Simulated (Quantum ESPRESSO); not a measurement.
Computed results, one entry a study.

**AlAs (F-43m): converging a phonon run**

Symmetry: F-43m, No. 216, cubic system. Conventional cell: a = 5.624 Å, b = 5.624 Å, c = 5.624 Å, α = 90.00°, β = 90.00°, γ = 90.00°. Nearest to Al lie 4 As at 2.44 Å. Nearest to As lie 4 Al at 2.44 Å. Farther neighbours are not listed.

```
CELL_PARAMETERS angstrom
-2.81205 0.00000 2.81205
0.00000 2.81205 2.81205
-2.81205 2.81205 0.00000
ATOMIC_POSITIONS crystal
Al 0.00000 0.00000 0.00000
As 0.25000 0.25000 0.25000
```

```yaml
method: DFT LDA, scalar-relativistic, plane waves, PseudoDojo norm-conserving pseudopotentials
program: Quantum ESPRESSO 7.5
settings_of_one_run: cutoff 80 Ry, 12×12×12 k-mesh, fixed occupations, response threshold 1.00e-18, field response on, q point (0, 0, 0)
notes: These are harmonic frequencies at zero temperature: anharmonic shifts and linewidths and thermal expansion are left out.
space_group_after_relaxation: F-43m
volume_per_atom: 22.2 Å³
gap_on_the_k_mesh: 1.32 eV
highest_optical_zone_centre_mode_no_lo_to_term: 358.9 cm⁻¹
highest_mode_moved_by_the_lo_to_term: 394.5 cm⁻¹
mean_high_frequency_dielectric_constant: 9.45
largest_born_charge_in_size_third_of_the_trace: 2.14 e
mean_static_dielectric_constant: 11.4
imaginary_optical_modes_at_the_zone_centre_no_q_mesh_in_this_session: none
shift_between_the_two_tightest_values_of_ecutwfc: 0.060 cm⁻¹
shift_between_the_two_tightest_values_of_k_divisions: 0 cm⁻¹
shift_between_the_two_tightest_values_of_ecutrho_ecutwfc: 0 cm⁻¹
```

The step to the tightest ecutrho/ecutwfc moves no mode (acoustic ones at Γ apart) by more than 0.05 cm⁻¹, and from ecutrho/ecutwfc 6 on these modes hold within 1 cm⁻¹ of the tightest run. Over the series in ecutrho/ecutwfc the highest listed mode runs from 358.9 to 358.9 cm⁻¹.

Measured cost of this study's runs, whether or not they are used above (LDA, AlAs, 2 atoms), on shared hosts:

| program | run | k-mesh | cutoff | hardware | runs | wall time |
| --- | --- | --- | --- | --- | --- | --- |
| Quantum ESPRESSO's pw.x | SCF | 2×2×2 to 16×16×16 | 28 Ry to 100 Ry | 4 MPI ranks of Arm Neoverse V1 | 23 | 2.2 to 36 s each |
| Quantum ESPRESSO's pw.x | cell relaxation | 10×10×10 | 96 Ry | 4 MPI ranks of Arm Neoverse V1 | 1 | 59 s |
| Quantum ESPRESSO's ph.x | phonons by linear response | 12×12×12 to 16×16×16 | 64 Ry to 100 Ry | 4 MPI ranks of Arm Neoverse V1 | 12 | 4.2 to 14 min each |
| Quantum ESPRESSO's dynmat.x | zone-centre modes, IR and Raman | 12×12×12 | 80 Ry | 1 thread of Arm Neoverse V1 | 2 | 0.46 to 0.48 s each |
| Quantum ESPRESSO's ph.x | phonons by linear response (altered settings) | 2×2×2 to 12×12×12 | 28 Ry to 80 Ry | 4 MPI ranks of Arm Neoverse V1 | 9 | 28 s to 3.3 min each |

Each time is that of one step. Some steps read the files of earlier runs, which need not all be listed here.

[Host names and launcher messages were left out of these logs when they were recorded.]

[Logs are printed without paths, hosts, clocks, repeated set-up lines and the standing remarks that a program may print on its own settings, such as how far it seeks lower states.]

[Hosts, paths, dates, database ids (printed as entryN), source tags and the programs' standing remarks are cut or masked in the printed files.]
